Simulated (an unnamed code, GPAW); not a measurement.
# TiSeS (model structure) sheet: optical absorption

Wanted: the polarisability per area and the absorbance of a TiSeS (model structure) sheet. The structure is a model built here, which may or may not match a known phase. The cell is first relaxed with the unnamed code.

Method: DFT, PBE, plane-wave PAW (GPAW data sets), scalar-relativistic, RPA, optical limit, in GPAW 26.7.0.

## Step 1: The starting structure

The cell holds 3 atoms: 1 Se, 1 Ti and 1 S. Cell: a = 3.551 Å, b = 3.551 Å, c = 29.611 Å, α = 90.0°, β = 90.0°, γ = 120.0°. The S of the upper face replaced by Se in a single layer of TiS2. Vacuum lies along c. The height across the vacuum is the one that the program set for its solve, not the one typed.

## Step 2: Relaxation

The structure was built or cut out here, so it is relaxed before any spectrum is computed.

This step: DFT, PBE, plane-wave PAW, default files, scalar-relativistic, relaxation (unnamed code).

Contents of input.yaml:

```yaml
crystal:
  lattice:
    - [3.5507349665, 2.9e-09, 0.0]
    - [-1.7753674857, 3.0750266816, 0.0]
    - [0.0, 0.0, 18.80316428]
  atoms:
    - { symbol: Se, position: [0.6666666667, 0.3333333333, 0.57725939] }
    - { symbol: Ti, position: [0.0, 0.0, 0.50009571] }
    - { symbol: S, position: [0.3333333333, 0.6666666667, 0.42274061] }
  periodic: [true, true, false]
kpoints:
  mp_grid: { grid: [7, 7, 1] }
scf:
  occupations: { method: fermi_dirac, width: 0.05 }
hamiltonian:
  xc: pbe
output:
  forces: true
  stress: true
  write_density: true
  write_potential: true
  elf: true
  volumetric_format: npy
relax:
  f_tol: 0.02
  max_steps: 50
  cell: {}
```

Command:

```bash
$ dft run input.yaml --threads 1 --pin off --max-ram 4096MiB --backend cpu --events-out ev --progress --plain --runs-dir out
```

Numbers of over 12 decimals in the logs are rounded to 6 here.

The program printed:

```text
Warning: crystal.periodic: the lattice vector that does not repeat stood 0.000° off the slab's normal, 18.803 Å along it as the deck builds it. The run solves the slab on a vector along the normal, 29.611 Å long, with every atom where it was (on the deck's vector they left 15.90 Å outside them, and the widest stretch free of ions among them is 1.45 Å). A fractional position that the run reports is one of the run's ce [...]
crystal.periodic: the lattice vector that does not repeat stood 0.000° off the slab's normal, 18.803 Å along it as the deck builds it. The run solves the slab on a vector along the normal, 29.611 Å long, with every atom where it was (on the deck's vector they left 15.90 Å outside them, and the widest stretch free of ions among them is 1.45 Å). A fractional position that the run reports is one of the run's cell, which [...]
Engine: dft, aarch64-unknown-linux-gnu
Pseudopotentials: kind: paw
Pseudopotential: Se, paw, valence charge 16, recommended cutoff 420 eV (normal), Se.paw
Pseudopotential: Ti, paw, valence charge 12, recommended cutoff 420 eV (normal), Ti.paw
Pseudopotential: S, paw, valence charge 6, recommended cutoff 420 eV (normal), S.paw
Functional definition: PBE
  parameter kappa = 0.804
  parameter beta = 0.066725
  exchange = pbe_x(kappa = kappa, mu = beta*pi^2/3)
  correlation = pbe_c(beta = beta)
Crystal: 3 atoms, lattice volume = 323.310 Å³
Basis set: ecut = 420 eV, 6273 PW (Γ), exchange–correlation on 48×48×400 points (8 copies of the dense FFT grid, shifted against one another)
Bands: 21, of which v1, the nominal top of the filled ones, is band 17 counted from 1 (16 counted from 0)
Symmetry: 6 space group operations
Space group: P3m1 (ITA 156), of the structure as read, at distance tolerance 6.9e-5 Å
k-points: 8 of 49 (time reversal used)
Non-local potential: Se, projectors of the file, l = 0: 2, l = 1: 2, l = 2: 3, l = 3: 1
Non-local potential: Ti, projectors of the file, l = 0: 3, l = 1: 2, l = 2: 3, l = 3: 1
Non-local potential: S, projectors of the file, l = 0: 2, l = 1: 2, l = 2: 2
PAW form: soft (Blöchl's): semilocal exchange-correlation on the pseudo side does not see the compensation charge
PAW one-centre angular grid: Se, 590 points (default); XC on 64 Gauss nodes
PAW one-centre angular grid: Ti, 590 points (default); XC on 64 Gauss nodes
PAW one-centre angular grid: S, 110 points (default); XC on 64 Gauss nodes
Initial density: superposition of atomic densities (neutral atoms: chi_scale 0, normalization atom), corrected by the library's trained network
Initial wavefunctions: pseudopotential atomic-orbital guess
Functional: x = pbe(κ = 0.804, μ = 0.219515), c = pbe(β = 0.066725)
SCF iter   1: F=—  HF=-8874.300419 eV  |F-HF|=—  |Δ(HF+E_count)|=         —  Δρ=1.42e-3  dr2=4.26e-2  ethr=1.77e-3  ⟨swp⟩=11.5  Hψ=1134  notcnv=0
preconditioner: auto → LDOS  [insulator: Δε(μ)=0.736 eV  Ē_g=6.636 eV  σ=0.050 eV  W_gap=0.57  n_scr=16 (ndim 8)  ℏωp=8.3 eV  f_vac=0.775  D(μ)=1.17/eV (n_scr^D=6)  ε∞_Penn≈2.5  β→1.0]
SCF iter   2: F=—  HF=-8874.299320 eV  |F-HF|=—  |Δ(HF+E_count)|=   1.10e-3  Δρ=1.16e-3  dr2=2.02e-2  ethr=1.25e-4  ⟨swp⟩=3.1  Hψ=369  notcnv=0
SCF iter   3: F=—  HF=-8874.297492 eV  |F-HF|=—  |Δ(HF+E_count)|=   1.83e-3  Δρ=3.17e-4  dr2=1.00e-3  ethr=5.93e-5  ⟨swp⟩=2.8  Hψ=272  notcnv=0
SCF iter   4: F=—  HF=-8874.297406 eV  |F-HF|=—  |Δ(HF+E_count)|=   8.53e-5  Δρ=5.87e-5  dr2=1.25e-5  ethr=2.94e-6  ⟨swp⟩=3.0  Hψ=285  notcnv=0
SCF iter   5: F=—  HF=-8874.297370 eV  |F-HF|=—  |Δ(HF+E_count)|=   3.60e-5  Δρ=1.81e-5  dr2=2.43e-6  ethr=3.67e-8  ⟨swp⟩=3.5  Hψ=338  notcnv=0
SCF iter   6: F=—  HF=-8874.297371 eV  |F-HF|=—  |Δ(HF+E_count)|=   1.00e-6  Δρ=6.13e-6  dr2=1.30e-7  ethr=7.13e-9  ⟨swp⟩=3.1  Hψ=310  notcnv=0
SCF iter   7: F=-8874.297372 eV  HF=-8874.297372 eV  |F-HF|=1.20e-7  |Δ(HF+E_count)|=   3.34e-7  Δρ=1.67e-6  dr2=5.24e-9  ethr=2.94e-10  ⟨swp⟩=13.8  Hψ=1441  notcnv=0
SCF 1 converged in 7 iterations: F = -8874.297372 eV  dr2 = 5.24e-9
  greatest PAW one-centre occupation: 1.000 electrons in one spin orbital (limit 2), on the Se atom at site 0 (counted from 0), in its partial waves of l = 2
relax step   1: F+E_penalty+E_count = -8874.29737168 eV  Δ(F+E_penalty+E_count) = +0.000e0 eV  max|allowed force component| = 1.782e0 eV/Å  Δτ_max = 0.0000 Å  P = -1.435 N/m  Ω = 323.310 Å³  fix = [c, alpha, beta]  reactions: c -0.000 N/m  (7 SCF iters, dr2 threshold 1.00e-7 eV, accepted)
Crystal: 3 atoms, lattice volume = 312.362 Å³
Basis set: ecut = 420 eV, 6069 PW (Γ), exchange–correlation on 48×48×400 points (8 copies of the dense FFT grid, shifted against one another)
Initial density: handed on by an earlier stage of this run
Initial wavefunctions: those handed on with the density
iter 1 solved again at ethr=2.43e-4 eV; its pass at ethr=3.10e-3 eV (dr2=8.25e-2 eV) is discarded
SCF iter   1: F=—  HF=-8874.466426 eV  |F-HF|=—  |Δ(HF+E_count)|=         —  Δρ=4.14e-3  dr2=8.25e-2  ethr=2.43e-4  ⟨swp⟩=1.9  Hψ=1334  notcnv=0
preconditioner: auto → LDOS  [insulator: Δε(μ)=0.560 eV  Ē_g=6.724 eV  σ=0.050 eV  W_gap=0.68  n_scr=16 (ndim 8)  ℏωp=8.4 eV  f_vac=0.770  D(μ)=1.12/eV (n_scr^D=6)  ε∞_Penn≈2.6  β→1.0]
SCF iter   2: F=—  HF=-8874.463574 eV  |F-HF|=—  |Δ(HF+E_count)|=   2.85e-3  Δρ=1.71e-3  dr2=3.91e-2  ethr=2.43e-4  ⟨swp⟩=3.4  Hψ=341  notcnv=0
SCF iter   3: F=—  HF=-8874.459197 eV  |F-HF|=—  |Δ(HF+E_count)|=   4.38e-3  Δρ=1.03e-3  dr2=1.36e-2  ethr=1.15e-4  ⟨swp⟩=2.8  Hψ=287  notcnv=0
SCF iter   4: F=—  HF=-8874.458068 eV  |F-HF|=—  |Δ(HF+E_count)|=   1.13e-3  Δρ=2.32e-4  dr2=2.29e-4  ethr=3.99e-5  ⟨swp⟩=2.2  Hψ=247  notcnv=0
SCF iter   5: F=—  HF=-8874.458022 eV  |F-HF|=—  |Δ(HF+E_count)|=   4.56e-5  Δρ=7.66e-5  dr2=4.07e-5  ethr=6.73e-7  ⟨swp⟩=3.4  Hψ=340  notcnv=0
SCF iter   6: F=—  HF=-8874.458027 eV  |F-HF|=—  |Δ(HF+E_count)|=   4.44e-6  Δρ=2.71e-5  dr2=2.05e-6  ethr=1.20e-7  ⟨swp⟩=2.9  Hψ=277  notcnv=0
SCF iter   7: F=-8874.458031 eV  HF=-8874.458031 eV  |F-HF|=5.29e-7  |Δ(HF+E_count)|=   3.88e-6  Δρ=6.64e-6  dr2=9.34e-8  ethr=8.82e-10  ⟨swp⟩=15.1  Hψ=1744  notcnv=0
SCF 2 converged in 7 iterations: F = -8874.458031 eV  dr2 = 9.34e-8
relax step   2: F+E_penalty+E_count = -8874.45803134 eV  Δ(F+E_penalty+E_count) = -1.607e-1 eV  max|allowed force component| = 3.001e-1 eV/Å  Δτ_max = 0.0892 Å  P = -1.000 N/m  Ω = 312.362 Å³  energy of the carried Pulay correction = +1.341e-4 eV  fix = [c, alpha, beta]  reactions: c -0.000 N/m  (7 SCF iters, dr2 threshold 3.00e-7 eV, accepted)
Crystal: 3 atoms, lattice volume = 308.895 Å³
Basis set: ecut = 420 eV, 6021 PW (Γ), exchange–correlation on 48×48×400 points (8 copies of the dense FFT grid, shifted against one another)
iter 1 solved again at ethr=9.34e-5 eV; its pass at ethr=3.10e-3 eV (dr2=3.18e-2 eV) is discarded
SCF iter   1: F=—  HF=-8874.465618 eV  |F-HF|=—  |Δ(HF+E_count)|=         —  Δρ=2.00e-3  dr2=3.33e-2  ethr=9.34e-5  ⟨swp⟩=2.0  Hψ=1214  notcnv=0
preconditioner: auto → LDOS  [insulator: Δε(μ)=0.567 eV  Ē_g=6.838 eV  σ=0.050 eV  W_gap=0.68  n_scr=16 (ndim 8)  ℏωp=8.5 eV  f_vac=0.773  D(μ)=1.13/eV (n_scr^D=6)  ε∞_Penn≈2.5  β→1.0]
SCF iter   2: F=—  HF=-8874.467974 eV  |F-HF|=—  |Δ(HF+E_count)|=   2.36e-3  Δρ=2.48e-3  dr2=6.79e-2  ethr=9.34e-5  ⟨swp⟩=2.6  Hψ=272  notcnv=0
SCF iter   3: F=—  HF=-8874.461322 eV  |F-HF|=—  |Δ(HF+E_count)|=   6.65e-3  Δρ=3.83e-4  dr2=6.70e-4  ethr=9.34e-5  ⟨swp⟩=2.9  Hψ=292  notcnv=0
SCF iter   4: F=—  HF=-8874.461154 eV  |F-HF|=—  |Δ(HF+E_count)|=   1.69e-4  Δρ=1.09e-4  dr2=6.65e-5  ethr=1.97e-6  ⟨swp⟩=3.2  Hψ=295  notcnv=0
SCF iter   5: F=—  HF=-8874.461170 eV  |F-HF|=—  |Δ(HF+E_count)|=   1.62e-5  Δρ=3.85e-5  dr2=8.60e-6  ethr=1.95e-7  ⟨swp⟩=3.0  Hψ=299  notcnv=0
SCF iter   6: F=—  HF=-8874.461171 eV  |F-HF|=—  |Δ(HF+E_count)|=   1.42e-6  Δρ=1.41e-5  dr2=8.69e-7  ethr=2.53e-8  ⟨swp⟩=2.9  Hψ=272  notcnv=0
SCF iter   7: F=-8874.461173 eV  HF=-8874.461173 eV  |F-HF|=3.04e-8  |Δ(HF+E_count)|=   1.23e-6  Δρ=3.05e-6  dr2=5.65e-8  ethr=8.82e-10  ⟨swp⟩=14.1  Hψ=1574  notcnv=0
SCF 3 converged in 7 iterations: F = -8874.461173 eV  dr2 = 5.65e-8
  Residual-converged pass: ⟨swp⟩=1.0  Hψ=200  notcnv=0  max |occ|·‖R‖ = 7.0e-9 eV (tolerance 1.0e-8 eV)  dr2=5.65e-8  dr2_onsite=2.21e-9  max |Δocc| = 1.4e-12
relax step   3: F+E_penalty+E_count = -8874.46117267 eV  Δ(F+E_penalty+E_count) = -3.141e-3 eV  max|allowed force component| = 2.812e-1 eV/Å  Δτ_max = 0.0364 Å  P = +0.395 N/m  Ω = 308.895 Å³  energy of the carried Pulay correction = +1.775e-4 eV  fix = [c, alpha, beta]  reactions: c +0.000 N/m  (7 SCF iters, dr2 threshold 3.00e-7 eV, accepted)
[...]
relax step   4: F+E_penalty+E_count = -8874.46550493 eV  Δ(F+E_penalty+E_count) = -4.332e-3 eV  max|allowed force component| = 2.383e-2 eV/Å  Δτ_max = 0.0219 Å  P = -0.060 N/m  Ω = 308.781 Å³  energy of the carried Pulay correction = +1.790e-4 eV  fix = [c, alpha, beta]  reactions: c -0.000 N/m  (7 SCF iters, dr2 threshold 3.00e-7 eV, accepted)
[...]
relax step   5: F+E_penalty+E_count = -8874.46554858 eV  Δ(F+E_penalty+E_count) = -4.365e-5 eV  max|allowed force component| = 4.600e-3 eV/Å  Δτ_max = 0.0016 Å  P = -0.005 N/m  Ω = 308.591 Å³  energy of the carried Pulay correction = +1.814e-4 eV  fix = [c, alpha, beta]  reactions: c -0.000 N/m  (5 SCF iters, dr2 threshold 3.55e-8 eV, accepted)
Initial wavefunctions: pseudopotential atomic-orbital guess (no wavefunctions were taken with the density)
iter 1 solved again at ethr=8.25e-7 eV; its pass at ethr=3.10e-3 eV (dr2=2.81e-4 eV) is discarded
SCF iter   1: F=—  HF=-8874.465358 eV  |F-HF|=—  |Δ(HF+E_count)|=         —  Δρ=1.61e-5  dr2=1.14e-7  ethr=8.25e-7  ⟨swp⟩=4.9  Hψ=1744  notcnv=0
eigensolver tolerance schedule: the retry pair's looser diagonalisation over-reported the residual by 2463.07 of it (diagonalisation noise at 1.91 of the residual, at the tolerance the schedule requests for it); recorded, not acted on — ethr = c·dr2/N_el stays at c = 1.0e-1
preconditioner: auto → LDOS  [insulator: Δε(μ)=0.535 eV  Ē_g=6.839 eV  σ=0.050 eV  W_gap=0.68  n_scr=16 (ndim 8)  ℏωp=8.5 eV  f_vac=0.772  D(μ)=1.12/eV (n_scr^D=6)  ε∞_Penn≈2.5  β→1.0]
SCF iter   2: F=—  HF=-8874.465337 eV  |F-HF|=—  |Δ(HF+E_count)|=   2.13e-5  Δρ=4.91e-6  dr2=8.15e-8  ethr=3.35e-10  ⟨swp⟩=4.5  Hψ=517  notcnv=0
SCF iter   3: F=—  HF=-8874.465337 eV  |F-HF|=—  |Δ(HF+E_count)|=   5.90e-8  Δρ=1.82e-6  dr2=2.30e-8  ethr=2.40e-10  ⟨swp⟩=2.8  Hψ=333  notcnv=0
SCF iter   4: F=—  HF=-8874.465337 eV  |F-HF|=—  |Δ(HF+E_count)|=   4.43e-9  Δρ=1.00e-6  dr2=1.24e-8  ethr=6.76e-11  ⟨swp⟩=3.2  Hψ=322  notcnv=0
SCF iter   5: F=—  HF=-8874.465337 eV  |F-HF|=—  |Δ(HF+E_count)|=   3.23e-9  Δρ=2.09e-7  dr2=2.39e-10  ethr=3.66e-11  ⟨swp⟩=2.2  Hψ=219  notcnv=0
SCF iter   6: F=—  HF=-8874.465337 eV  |F-HF|=—  |Δ(HF+E_count)|=  6.95e-10  Δρ=9.11e-8  dr2=6.70e-11  ethr=1.00e-12  ⟨swp⟩=3.5  Hψ=362  notcnv=0
SCF iter   7: F=-8874.465337 eV  HF=-8874.465337 eV  |F-HF|=1.31e-10  |Δ(HF+E_count)|=  4.84e-10  Δρ=1.86e-8  dr2=2.02e-12  ethr=1.00e-12  ⟨swp⟩=10.0  Hψ=1115  notcnv=0
SCF 6 converged in 7 iterations: F = -8874.465337 eV  dr2 = 2.02e-12
relax step   6: F+E_penalty+E_count = -8874.46533705 eV  Δ(F+E_penalty+E_count) = +2.115e-4 eV  max|allowed force component| = 4.717e-3 eV/Å  Δτ_max = 0.0000 Å  P = -0.003 N/m  Ω = 308.591 Å³  fix = [c, alpha, beta]  reactions: c -0.000 N/m  stress off target by 2.62e-3 N/m on what of the cell is left free  SCF on the basis re-selected at this cell (its energy is not comparable with the rows above)  (7 SCF iters)
basis re-selected at this cell: Δ(F+E_penalty+E_count) = +2.115e-4 eV, ΔP = +0.002 N/m vs the last step (what re-selecting the basis moved, of the pressure what is left beyond the Pulay correction that the steps carried, after the strain that the cell walked since its last selection, with what the two solves' SCF thresholds leave and, on support functions, any second-order correction that the steps lacked; it is no m [...]
SCF converged after 7 iterations
Free energy (F): -8874.465337 eV
Harris-Foulkes:  -8874.465337 eV  (|F-HF|=1.31e-10)
Internal energy: -8874.456943 eV  (E = F + TS)
E sigma→0 (E₀):  -8874.461140 eV
Entropy (-TS):   -0.008394 eV (-2.798 meV/atom)
Fermi energy:    -5.441641 eV
--- Per-component energies (eV) ---
  E_band       = -1059.785601
  E_kinetic    = 496.639351
  E_local      = -63519.705546  (includes V_loc(G=0)·N_el)
  E_nonlocal   = -561.087857
  E_hartree    = 31393.693485
  E_xc         = -299.303860
  E_vxc        = -308.173038  (∫ρ·V_xc dr)
  E_paw        = -3557.953729  (= ΣΔE_a)
  E_vpaw       = 45.155045  (= ΣTr[D̂ρ^β])
  E_aug_tail   = -0.000484  (compensation charges beyond the density's cutoff)
  E_ewald      = 27173.261697
  E_smearing   = -0.008394  (= −TS)
  E_closure    = -0.000000  (closes the sum)
  Σ components = -8874.465337   (vs F -8874.465337, Δ=0.00e0)
--- Forces (eV/Å), atoms counted from 1 ---
  atom   1  Se    -0.00000000     0.00000000     0.00471731
  atom   2  Ti     0.00000000    -0.00000000    -0.00326919
  atom   3  S      0.00000000    -0.00000000    -0.00144783
  max |Σ_I F_I| component: 2.94e-7 eV/Å
--- 2D stress c σ (N/m, compression-positive) ---
       -0.002617       0.000000       0.000000
        0.000000      -0.002617      -0.000000
        0.000000      -0.000000      -0.000000
  P = ½ c Tr σ = -0.0026 N/m
--- Band table (eV; the first three rows and the last of 8) ---
  k-point 0: bands = [... 13 lower, -8.1484, -7.0294, -5.1134, -5.1134, -5.0296, -5.0296, -4.4644, -1.9442]
  k-point 1: bands = [... 13 lower, -8.0996, -6.8242, -6.5403, -5.9400, -4.9077, -4.2830, -4.0704, -2.6418]
  k-point 2: bands = [... 13 lower, -8.5712, -8.0762, -6.7772, -6.4692, -5.2052, -4.0149, -3.8715, -2.5816]
  k-point 7: bands = [... 13 lower, -9.0002, -8.2200, -7.9603, -7.6206, -4.4395, -4.1033, -3.9043, -2.7452]
  the weakly bound empty levels are not read free of the cell's end (no_gap_told)
--- Relaxed structure (5 steps of the walk, 5 accepted, 1 SCFs on fresh bases) ---
  F+E_penalty+E_count = -8874.46533705 eV   max|allowed force component| = 4.717e-3 eV/Å   (the final SCF, on the basis selected at the relaxed cell)
  cell:  # Å, volume = 308.5913 Å³
    - [3.468972, 2.7985472000354686e-9, 0]
    - [-1.734486, 3.004218, 0]
    - [0, 0, 29.610884]
  atoms:
    - { symbol: Se, position: [0.666667, 0.333333, 0.369369] }
    - { symbol: Ti, position: [2.0300177342787288e-18, 0, 0.314276] }
    - { symbol: S, position: [0.333333, 0.666667, 0.268928] }
```

Wall time 35 s (1 thread of Arm Neoverse V1, shared host); peak memory 0.46 GiB.

With the open boundary the program solves in a cell lengthened to 29.6 Å along the normal; volumes below are of that cell.

Relaxation path:

```csv
step,energy less that of the first step (eV),largest force component (eV/Å),volume (Å³)
1,0.0000,1.7816,323.31
2,-0.1607,0.3001,312.36
3,-0.1638,0.2812,308.89
4,-0.1681,0.0238,308.78
5,-0.1682,0.0046,308.59
6*,-0.1680,0.0047,308.59
```

Relaxation steps marked * repeat the geometry before them on a plane-wave basis chosen anew for their cell, so energy and pressure can jump there.

Forces are held to the 6 operations that the run works with; a distortion that breaks them can't arise in this run.

| cell as run | before | after | change |
| --- | --- | --- | --- |
| a (Å) | 3.551 | 3.469 | -2.3 % |
| b (Å) | 3.551 | 3.469 | -2.3 % |

The atoms that moved most (Å, along periodic axes as changes of fractional coordinates times the final cell, across vacuum about the mean position):

| atom | dx | dy | dz | length |
| --- | --- | --- | --- | --- |
| Ti2 | 0.000 | 0.000 | -0.097 | 0.097 |
| Se1 | 0.000 | 0.000 | 0.083 | 0.083 |
| S3 | 0.000 | 0.000 | 0.014 | 0.014 |

The relaxed structure:

```
Se Ti S
1.0
     3.46897    0.00000    0.00000
    -1.73449    3.00422    0.00000
     0.00000    0.00000   29.61088
Se Ti S
1 1 1
Direct
  0.66667 0.33333 0.36937
  0.00000 0.00000 0.31428
  0.33333 0.66667 0.26893
```

The relaxation ends with a largest force component of 0.0047 eV/Å.

(Part 1 of 2 ends here.)

[Machine, clock and banner lines and Python warnings are left out of the logs.]

[Logs are printed without paths, hosts, clocks, repeated set-up lines and the standing remarks that a program may print on its own settings, such as how far it seeks lower states.]

[Hosts, paths, dates, database ids (printed as entryN), source tags and the programs' standing remarks are cut or masked in the printed files.]
